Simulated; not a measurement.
# Angle-resolved view of trilayer T-VS2, part 2 of 3

Aim: the bands that angle-resolved photoemission would see on trilayer T-VS2, and the vacuum level.

DFT, PBEsol, plane-wave PAW, default files, scalar-relativistic.

So far. Step 2 (The crystal that the slab is cut from): The run ends at a pressure of -5.29 GPa, with forces up to 0.082 eV/Å. Step 3 (Relaxing the atoms): Moves this large partly reflect the lattice, which isn't this functional's own: the parent crystal stands at -5.3 GPa.

**4. Bands by layer**

This is the main run. States are solved along the surface zone's path and weighed by where they lie along the normal, since photoemission sees the top layers.

Input file input.yaml:

```yaml
crystal:
  lattice:
    - [3.2685498829, 3.0e-10, 0.0]
    - [-1.6342749417, 2.830647232, 0.0]
    - [0.0, 0.0, 30.1288264768]
  atoms:
    - { symbol: S, position: [0.6666666667, 0.3333333333, 0.7298984356] }
    - { symbol: V, position: [0.0, 0.0, 0.6829258398], spin: 2.0 }
    - { symbol: S, position: [0.3333333333, 0.6666666667, 0.6364665829] }
    - { symbol: S, position: [0.0, 0.0, 0.5465782468] }
    - { symbol: V, position: [0.3333333333, 0.6666666667, 0.5], spin: 2.0 }
    - { symbol: S, position: [0.6666666667, 0.3333333333, 0.4534217532] }
    - { symbol: S, position: [0.3333333333, 0.6666666667, 0.3635334171] }
    - { symbol: V, position: [0.6666666667, 0.3333333333, 0.3170741602], spin: 2.0 }
    - { symbol: S, position: [0.0, 0.0, 0.2701015644] }
magnetization:
  spin_polarized: true
kpoints:
  mp_grid: { grid: [12, 12, 1] }
scf:
  occupations: { method: fermi_dirac, width: 0.05 }
  n_extra_bands: 9
hamiltonian:
  xc: pbesol
  pseudopotentials: { kind: paw }
output:
  forces: true
  write_potential: true
  volumetric_format: []
  efg: { contact_densities: true }
  dos:
    projected: true
    de: 0.05
    e_range: [-30, 12]
    method: { smearing: { sigma: 0.15, scheme: gaussian } }
  eigenstates:
    kpoints:
      - [0.33333333, 0.33333333, 0.0]
      - [0.31666667, 0.31666667, 0.0]
      - [0.3, 0.3, 0.0]
      - [0.28333333, 0.28333333, 0.0]
      - [0.26666667, 0.26666667, 0.0]
      - [0.25, 0.25, 0.0]
      # [... 40 more points ...]
      - [0.36666667, 0.26666667, 0.0]
      - [0.35, 0.3, 0.0]
    e_range: [-8.0, 4.0]
    unfold:
      supercell_matrix: [[1, 0, 0], [0, 1, 0], [0, 0, 1]]
      layers:
        axis: 3
        edges: [0.116168, 0.31978, 0.464575, 0.535425, 0.68022, 0.883832]
```

Started as:

```
$ dft run input.yaml --threads 4 --pin off --max-ram 8192MiB --backend cpu --events-out ev --progress --plain --runs-dir out
```

Numbers of over 12 decimals in the logs are rounded to 6 here.

Log:

```text
[...]
Crystal: 9 atoms, lattice volume = 278.755 Å³
Basis set: ecut = 420 eV, 5537 PW (Γ), exchange–correlation on 48×48×432 points (8 copies of the dense FFT grid, shifted against one another)
Bands: 47, of which v1, the nominal top of the filled ones, is band 38 counted from 1 (37 counted from 0)
Symmetry: 12 space group operations
[...]
k-points: 19 of 144
[...]
Starting moments: Σ|m| = 6 μB on 3 of 9 sites
[...]
SCF iter   1: F=—  HF=-13977.404974 eV  |F-HF|=—  |Δ(HF+E_count)|=         —  Δρ=5.88e-2 (↑5.88e-2 ↓2.41e-2)  dr2=8.26e0  dr2_m=3.41e0  M=1.749 μB ∫|m|=2.513 μB  β_m=0.30  ethr=3.10e-3  ⟨swp⟩=7.6  Hψ=7873  notcnv=0
[...]
SCF iter  14: F=-13973.260048 eV  HF=-13973.260048 eV  |F-HF|=3.42e-10  |Δ(HF+E_count)|=  9.31e-10  Δρ=3.44e-7 (↑3.44e-7 ↓3.26e-7)  dr2=1.36e-9  dr2_m=7.08e-11  M=1.711 μB ∫|m|=2.176 μB  ethr=1.52e-11  ⟨swp⟩=6.1  Hψ=10335  notcnv=0
SCF 1 converged in 14 iterations: F = -13973.260048 eV  dr2 = 1.36e-9
[...]
SCF iter   3: F=—  HF=-13973.248224 eV  |F-HF|=—  |Δ(HF+E_count)|=   2.92e-3  Δρ=2.37e-4 (↑2.37e-4 ↓2.27e-4)  dr2=4.30e-3  dr2_m=1.69e-5  M=-0.566 μB ∫|m|=2.117 μB  ethr=1.33e-6  ⟨swp⟩=1.0  Hψ=5463  notcnv=0
an SCF along what the orbitals of the run's state read of its open shells (or to have them read: on a GPU, or by another smearing), with the run's symmetry operations kept, reached no lower state that the run goes on to. This is no proof of a minimum
[...]
SCF converged after 14 iterations
an eigenvalue changed by more than its tolerance at an iteration that met the thresholds in force, so the SCF went on 1 time: the last check found none over its tolerance
Magnetization: 1.7115 μB (38.3557 up, 36.6443 down)
Absolute magnetization: 2.1757 μB (∫|ρ↑−ρ↓|, with the PAW one-centre terms)
[...]
Per-site moments (μB) at R_I (Å): [(-0.025581, 0.973012), (0.516778, 0.969197), (-0.023137, 0.969197), (-0.024752, 0.970079), (0.511467, 0.970079), (-0.024752, 0.970079), (-0.023137, 0.969197), (0.516778, 0.969197), (-0.025581, 0.973012)]
Free energy (F): -13973.260048 eV
[...]
Internal energy: -13973.215289 eV  (E = F + TS)
E sigma→0 (E₀):  -13973.237668 eV
Entropy (-TS):   -0.044759 eV (-4.973 meV/atom)
Fermi energy:    2.517828 eV
[...]
--- Forces (eV/Å), atoms counted from 1 ---
  atom   1  S     -0.00000000    -0.00000000     0.06993884
  atom   2  V     -0.00000000    -0.00000000     0.08656236
  atom   3  S      0.00000000     0.00000000     0.04366741
  atom   4  S      0.00000000    -0.00000000    -0.01414879
  atom   5  V      0.00000000    -0.00000000     0.00000000
  atom   6  S     -0.00000000    -0.00000000     0.01414879
  atom   7  S      0.00000000    -0.00000000    -0.04366741
  atom   8  V      0.00000000     0.00000000    -0.08656236
  atom   9  S      0.00000000     0.00000000    -0.06993884
  max |Σ_I F_I| component: 4.16e-17 eV/Å
--- PAW observables at the nuclei: V_zz in 10²¹ V/m², potentials from the cell's mean, atoms counted from 1 ---
  atom   1  S  V_zz =    -5.433027   η = 0.0000   by run symmetry: allowed
            electrostatic potential = -1627.757020 V   contact ρ = 19704.107951 e/Å³   contact ρ_s (e/Å³): all electrons +0.068418, valence +0.053739
  atom   2  V  V_zz =    -4.970598   η = 0.0000   by run symmetry: allowed
[...]
atom   3  S  V_zz =    -3.647939   η = 0.0000   by run symmetry: allowed
[...]
atom   4  S  V_zz =    -3.772652   η = 0.0000   by run symmetry: allowed
[...]
atom   5  V  V_zz =    -4.927718   η = 0.0000   by run symmetry: allowed
[...]
atom   6  S  V_zz =    -3.772652   η = 0.0000   by run symmetry: allowed
[...]
atom   7  S  V_zz =    -3.647939   η = 0.0000   by run symmetry: allowed
[...]
atom   8  V  V_zz =    -4.970598   η = 0.0000   by run symmetry: allowed
[...]
atom   9  S  V_zz =    -5.433027   η = 0.0000   by run symmetry: allowed
[...]
--- Band table (eV; the first three rows and the last of 38) ---
  k-point 0 ↑: bands = [... 34 lower, 2.0055, 2.0055, 2.5363, 2.5733, 2.5733, 2.6901, 2.6901, 2.7659, ... 5 higher]
  k-point 1 ↑: bands = [... 34 lower, 1.7268, 1.9100, 2.3606, 2.3831, 2.4620, 2.8540, 2.9482, 2.9818, ... 5 higher]
  k-point 2 ↑: bands = [... 34 lower, 1.3383, 1.8821, 2.1533, 2.2132, 2.3053, 3.1390, 3.1759, 3.2306, ... 5 higher]
  k-point 18 ↓: bands = [... 34 lower, 0.0420, 0.1859, 3.3745, 3.3851, 3.3851, 3.6310, 3.6310, 3.7319, ... 5 higher]
```

Elapsed: 43 s, on 4 threads of Arm Neoverse V2, shared host; peak memory 1.6 GiB; 2.7 min of CPU time.

Numbers from this step:

- free energy: -13973.2600 eV
- energy at zero smearing: -13973.2377 eV
- zero of energy: Fermi level
- share of occupied states in no projected shell: 0.0115 of the occupied states in the window
- DOS at the Fermi level: 5.463 states/eV/cell

A(k,E), total, spin up over k along the path and E. Zero: Fermi level.

Ten even steps from '_' (0.0 eV⁻¹) to '@' (11.7 eV⁻¹), each cell a mean:
```
__....::::::..________________________________________....__
____________........____________..........__________________
====--==++++++====----..__..----++****++====================
%%%%##**==----====++**++++++**++==------========++++++**##%%
----========::::::::==##@@%%==::..________________..--==----
__________..----------++%%++--======--::........::--::______
______________..::..**%%==####--::::::------====::__________
__________::==----****..__..==****++==....::::::..__________
______..::--....==++..........==::--++%%**==------..________
....::::::__::====......____....::____..--==----==++--::....
****++------++==::____......____::..______..::::::==********
::----==****==--======**##**======##++++++**++++++++--::::::
======++==::----..::==--::--==--....==::::::--------++++====
..::----::::==----::..________::--------............::==::..
::==::..::**==--::....______....::--==--::..__________..==::
@@**==++**--::....____......____....::==----------======**@@
--==++==::....::..................::::::--::..........::==--
________________......______......______..--::..::::--::____
______________________......________________::----::..______
____________________________________________________________
____________________________________________________________
____________________________________________________________
```
Columns: k along the path (Å⁻¹) from 0 to 3.03; rows upwards: E (eV) from -7.7 to 2.03.

A(k,E), total, spin dn over k along the path and E. Zero: Fermi level.

Ten even steps from '0' (0.0 eV⁻¹) to '9' (17.8 eV⁻¹), each cell a mean:
```
000011110000000000111100000000
333333322210001223333222333443
554322223332223432222222222345
011233322345344200000000002210
000000011114952222211000121000
000000000125253100112222100000
000000011241013321000000000000
000001222320002234421111000000
000111012200000211243222210000
111110222000001010001222232111
443223331001110022110111224444
012344223335554324333444433110
222321211221002211211111112322
012112222100000122221100001210
331123221110001112221100000023
543432110000000001122222222345
122110011011111001112100001221
000000000010000000000121122100
000000000000000000000011110000
000000000000000000000000000000
000000000000000000000000000000
000000000000000000000000000000
```
Columns: k along the path (Å⁻¹) from 0 to 3.03; rows upwards: E (eV) from -7.7 to 2.03.

A(k,E), top over k along the path and E. Zero: Fermi level.

Ten even steps from '0' (0.01 eV⁻¹) to '9' (5.21 eV⁻¹), each cell a mean:
```
001111100000000000000000000000
222222222110000123332222222332
554444444431113444444444444345
444443333455355321112222224444
111222111125962222110000122211
000000111225453222222211210000
000000011254235321111122100000
000001323541003445421122000000
000122013311111312354322310000
011210233110001120002333352110
553223431001110022100111125555
234564223346664335334444444222
334421221232113211312222223443
012112322200000122332111101210
221135443110001124332100000022
755541100000000001122233333357
112100000111111100012100001221
000000000000000000000221122100
000000000000000000000011100000
000000000000000000000000000000
000000000000000000000000000000
000000000000000000000000000000
```
Columns: k along the path (Å⁻¹) from 0 to 3.03; rows upwards: E (eV) from -7.7 to 2.03.

A(k,E), middle over k along the path and E. Zero: Fermi level.

Ten even steps from '_' (0.0 eV⁻¹) to '@' (5.1 eV⁻¹), each cell a mean:
```
__....::::::::....________________................____....__
--==========----::::....____..::::--====----------========--
%%%%##****++========--::::::--==++++++++++**************##%%
********++++======++**++==++++==--::::::------======++##****
::::::------::::::::--**@@**------::::............::----::::
__________..::::::::--**##**==----::::::::::::::::::..______
______________....::++++--++++--::......::::::::..__________
__________..::::::==--______::--====--..........____________
______......__..----..________::..::--==--::....::..________
..........__::--::......____......______..::::::::::::......
======--::------..____......____::......__....::::--========
____....--++--::====++##%%##++====**==++++++++++==--::..____
::::::--::..::::..--==--::::==--....::..........::::--::::::
__..::::....------::__________::----::..............::--..__
::--::..::--..__........__............::..______________::::
++--::----::::..__________________..::::::::......::::::==++
::------::....::..______________..::::::::......____....::::
__________________......__........______..::........::..____
______________________......________________........________
____________________________________________________________
____________________________________________________________
____________________________________________________________
```
Columns: k along the path (Å⁻¹) from 0 to 3.03; rows upwards: E (eV) from -7.7 to 2.03.

Peaks of A(k,E) at the labelled points: for each region the eleven nearest the zero at most, each over 6 % of that point's highest, and the highest may be left out; weight and spread sum the levels within three half widths or 0.3 eV, so near peaks share levels. Peaks of the spectral function, the first 40 of 84 rows:

```tsv
point	weight on	E (eV)	A (1/eV)	weight near the peak	rms spread of levels (eV)
K	total	-5.04	18.39	9	0.118
K	total	-4.74	31.13	14	0.111
K	total	-3.72	9.548	6	0.122
K	total	-3.48	16.42	6	0.122
K	total	-2.74	20.05	10	0.132
K	total	-2.5	17.66	9	0.135
K	total	0.3	13.29	5	0.152
K	total	0.78	20.62	9	0.1
K	total	1.24	17.44	6	0.069
K	top	-4.74	6.781	2.692	0.092
K	top	-3.48	4.032	1.13	0.076
K	top	-2.76	5.642	2.079	0.089
K	top	0.3	2.565	0.87	0.146
K	top	0.72	4.134	1.75	0.095
K	top	0.84	3.803	2.028	0.152
K	top	1.22	3.762	1.177	0.06
K	middle	-4.66	3.779	1.522	0.107
K	middle	-3.72	1.219	0.774	0.12
K	middle	-3.48	2.139	0.774	0.12
K	middle	-2.5	4.653	1.613	0.073
K	middle	0.28	4.141	0.945	0
K	middle	0.6	4.453	2.602	0.106
K	middle	0.82	6.514	3.432	0.181
K	middle	1.12	4.6	2.617	0.176
K	middle	1.28	4.264	1.673	0.083
Γ	total	-3.18	27.92	12	0.082
Γ	total	-3.04	27.46	12	0.082
Γ	total	-2.58	9.206	2	0.009
Γ	total	-1.62	7.765	2	0.026
Γ	total	-0.52	28.16	8	0.057
Γ	total	0.06	49.48	19	0.082
Γ	total	0.48	11.45	7	0.162
Γ	total	0.9	6.108	3	0.194
Γ	total	1.1	5.407	2	0.099
Γ	top	-4.58	1.125	0.409	0.063
Γ	top	-3.16	5.132	2.142	0.081
Γ	top	-3.02	5.061	2.142	0.081
Γ	top	-2.58	1.735	0.378	0.009
Γ	top	-1.62	1.759	0.461	0.026
Γ	top	-0.52	5.047	1.44	0.059
```

The DOS has structure finer than the step of the table below, so its rows give means over 0.5 eV, whole bins alone (the curve runs from -16.3 to 1.77 eV). Peaks (eV: height): total -12.22: 14.2, -4.92: 9.32, -3.12: 14.7, 0.97: 12.8; S 3p -4.92: 7.41, -3.12: 8.51, -1.93: 6.27, 0.78: 2.96; V 3d -3.12: 5.69, 0.97: 9.81; S 3s -12.22: 12.6; V 4p* -4.83: 0.194, -3.12: 0.213, -1.93: 0.175, -0.12: 0.134.

* holds the states left over by the projection beside any projected weight of its own. DOS against E, zero at the Fermi level; means over each step; values in states/eV/cell:

```tsv
E (eV)	total	S 3p	V 3d	S 3s	V 4p*	V 4s
-15.5	0	0	0	0	0	0
-15.0	0.00109	0	0	6.1e-4	4.8e-7	4.7e-4
-14.5	0.387	0.00624	1.9e-4	0.225	5.1e-4	0.155
-14.0	1.56	0.0506	0.00334	0.957	0.00467	0.540
-13.5	2.06	0.0938	0.0172	1.42	0.0113	0.512
-13.0	4.10	0.170	0.125	3.35	0.0263	0.417
-12.5	10.7	0.246	0.755	9.39	0.0555	0.278
-12.0	5.15	0.0880	0.396	4.59	0.0275	0.0313
-11.5	0.00329	5.1e-5	2.6e-4	0.00295	2.6e-5	7.8e-6
-11.0	0	0	0	0	0	0
-10.5	0	0	0	0	0	0
-10.0	0	0	0	0	0	0
-9.5	0	0	0	0	0	0
-9.0	0	0	0	0	0	0
-8.5	0	0	0	0	0	0
-8.0	0	0	0	0	0	0
-7.5	0	0	0	0	0	0
-7.0	0	0	0	0	0	0
-6.5	0.0654	0.0473	0.0108	6.2e-4	4.9e-4	0.00618
-6.0	1.63	1.19	0.276	0.0303	0.0147	0.126
-5.5	4.13	3.02	0.732	0.0961	0.0511	0.231
-5.0	8.53	6.64	1.34	0.166	0.156	0.218
-4.5	6.49	4.78	1.20	0.227	0.128	0.154
-4.0	6.11	4.17	1.50	0.203	0.121	0.113
-3.5	7.82	5.10	2.37	0.142	0.139	0.0619
-3.0	12.5	7.39	4.57	0.223	0.194	0.0715
-2.5	7.20	5.08	1.63	0.281	0.145	0.0561
-2.0	7.57	5.86	1.31	0.186	0.164	0.0470
-1.5	6.19	4.86	1.09	0.0882	0.128	0.0125
-1.0	3.05	1.95	1.01	0.0357	0.0576	0.00564
-0.5	3.95	1.26	2.52	0.0560	0.0875	0.0208
0.0	5.59	1.18	4.19	0.0589	0.126	0.0332
0.5	9.36	2.18	6.98	0.0326	0.130	0.0411
1.0	11.8	2.60	8.99	0.0327	0.118	0.0879
1.5	5.83	1.06	4.63	0.0217	0.0495	0.0740
```

This run's widths, added to any smearing of the DOS itself: Gaussian 0.45 eV, Lorentzian 0.2 eV plus 0.08 an eV of depth. The intensity by binding energy, zero at the Fermi level; values in % of the maximum within 13 eV:

```tsv
binding energy (eV)	21.2 eV	100 eV	1486.7 eV	5950 eV
-1.0	2.66	2.85	1.64	0.707
-0.5	6.16	7.06	3.02	1.09
0.0	35.5	43.7	13.2	3.66
0.5	47.5	55.9	19.8	5.70
1.0	40.2	39.6	22.4	7.07
1.5	56.5	49.4	36.4	12.1
2.0	66.4	58.2	44.3	15.7
2.5	75.0	70.1	47.8	17.5
3.0	99.1	98.9	56.1	18.8
3.5	80.1	78.3	46.8	16.0
4.0	60.4	56.4	39.1	14.7
4.5	57.5	51.3	39.8	15.5
5.0	55.2	47.0	39.1	15.0
5.5	36.1	30.8	26.2	10.6
6.0	18.5	16.0	14.1	6.21
6.5	8.01	7.19	6.87	3.48
7.0	4.05	3.92	4.33	2.64
7.5	2.56	2.73	3.63	2.57
8.0	1.82	2.20	3.56	2.82
8.5	1.37	1.97	3.88	3.32
9.0	1.08	1.94	4.58	4.14
9.5	0.878	2.10	5.81	5.46
10.0	0.729	2.54	7.96	7.67
10.5	0.617	3.49	12.0	11.7
11.0	0.529	5.59	20.4	20.2
11.5	-	10.8	40.5	40.3
12.0	-	20.6	79.0	78.9
12.5	-	25.3	99.5	99.5
13.0	-	18.8	77.2	77.6
13.5	-	11.7	50.0	50.5
14.0	-	7.23	31.7	32.2
14.5	-	4.41	19.2	19.6
15.0	-	2.71	11.4	11.6
15.5	-	1.81	7.31	7.35
16.0	-	1.31	5.09	5.09
```

Maxima picked by a test of local sharpness, so broad peaks and shoulders can be missing; peaks within 0.45 eV of a curve's cut are left out. Valence peaks, by row:

```tsv
photon energy (eV)	binding energy (eV)	height (% of the maximum within 13 eV)	main shell	its share (%)
21.2	4.75	58.62	S 3p	69.07
21.2	3.05	100	S 3p	51
21.2	0.3	51.43	V 3d	78.74
100	12.4	25.5	S 3s	71.87
100	3.05	100	V 3d	67.34
100	0.3	62.67	V 3d	88.78
1487	12.45	100	S 3s	96.78
1487	4.75	41.18	S 3p	75.26
1487	3.05	56.29	S 3p	69.15
1487	0.4	19.98	S 3p	45.6
5950	12.45	100	S 3s	97.91
5950	4.75	15.83	S 3p	56.84
5950	2.95	18.9	S 3p	59.27
```

From the Fermi level. Planar mean, electrostatic potential against z:

z (Å), planar mean, electrostatic potential (eV) and a bar from the least value:
```
        0       5.67 ##############################
        1       5.67 ##############################
        2       5.67 ##############################
        3       5.67 ##############################
        4       5.67 ##############################
        5       5.66 ##############################
        6       5.61 ##############################
        7       4.32 ###########################
        8      -6.82 #####
        9      -7.30 ####
       10      -7.98 ##
       11      -7.29 ####
       12       3.60 ##########################
       13      -0.61 #################
       14      -7.49 ###
       15      -9.14 
       16      -7.17 ####
       17      -2.81 #############
       18       4.08 ###########################
       19      -6.73 #####
       20      -7.40 ####
       21      -7.97 ##
       22      -7.30 ####
       23       3.64 ##########################
       24       5.58 ##############################
       25       5.66 ##############################
       26       5.67 ##############################
       27       5.67 ##############################
       28       5.67 ##############################
       29       5.67 ##############################
```

[end of part 2 of 3]

[Logs are printed without paths, hosts, clocks, repeated set-up lines and the standing remarks that a program may print on its own settings, such as how far it seeks lower states.]

[Hosts, paths, dates, database ids (printed as entryN), source tags and the programs' standing remarks are cut or masked in the printed files.]

[Maps of the electrostatic potential energy from the program leave out the sawtooth potential of an applied field or a dipole correction, so their vacuum need not be flat; work functions include it.]
